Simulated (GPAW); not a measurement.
GeSe, treated twice.

The database entry behind the starting cell differs from later determinations by our own check (about 0.3 % short), so it need not match the best structure at ambient conditions.

The cell holds 4 atoms: 2 Ge and 2 Se. Cell: a = 3.820 Å, b = 4.380 Å, c = 13.800 Å, α = 90.0°, β = 90.0°, γ = 90.0°. It derives from GeSe. Vacuum lies along c.

```
Ge Se
1.0
     3.82000    0.00000    0.00000
     0.00000    4.38000    0.00000
     0.00000    0.00000   13.80000
Ge Se
2 2
Direct
  0.75000 0.60600 0.39914
  0.25000 0.10600 0.60086
  0.75000 0.49700 0.57975
  0.25000 0.99700 0.42025
```

The first (GPAW, one-shot HSE06 on LDA, PAW, 6×4×1 mesh, static) moved the gap on the mesh from 1.10 eV to 1.78 eV.

Q: What gap does the second give (GPAW, G0W0 on LDA, extrapolated in the cutoff, PAW, 6×4×1 mesh, screening to 60 eV, full frequency, Hilbert transform)?

2.13 eV, that is +0.34 eV from the first. The hybrid holds a fixed share of exchange, while G0W0 computes the screening of this system.

These stock PAW sets were not made for GW; the filled d or f shell of Ge and Se lies in the frozen core, which bears on start and correction.

In the G0W0, extrapolated in the cutoff run levels were corrected at 1 k point alone, so a gap called «on the mesh» is the least over those, and an edge elsewhere would be missed.

Measured cost of this study's runs, whether or not they are used above (GPAW, GeSe, 4 atoms, cutoff 450 eV), all on 4 MPI ranks of Arm Neoverse V2, shared host:

| run | level | k-mesh | bands | screening cutoff | frequencies | wall time |
| --- | --- | --- | --- | --- | --- | --- |
| SCF | LDA | 10×8×1 | – | – | – | 16 s |
| states at fixed density | LDA | 6×4×1 | 253 | – | – | 3.2 min |
| hybrid levels | HSE06 on LDA | 6×4×1 | – | – | – | 2.8 s |
| G0W0 | LDA | 6×4×1 | – | 60 eV | full frequency | 3.3 min |

Each time is that of one step. Some steps read the files of earlier runs, which need not all be listed here.

[Paths, hosts, dates, memory and timing lines, banners, echoed tables and standing remarks are left out of the program output.]

[Logs are printed without paths, hosts, clocks, repeated set-up lines and the standing remarks that a program may print on its own settings, such as how far it seeks lower states.]

[Runs of the session that timed out or met a known fault of the program may be left out.]

[Hosts, paths, dates, database ids (printed as entryN), source tags and the programs' standing remarks are cut or masked in the printed files.]
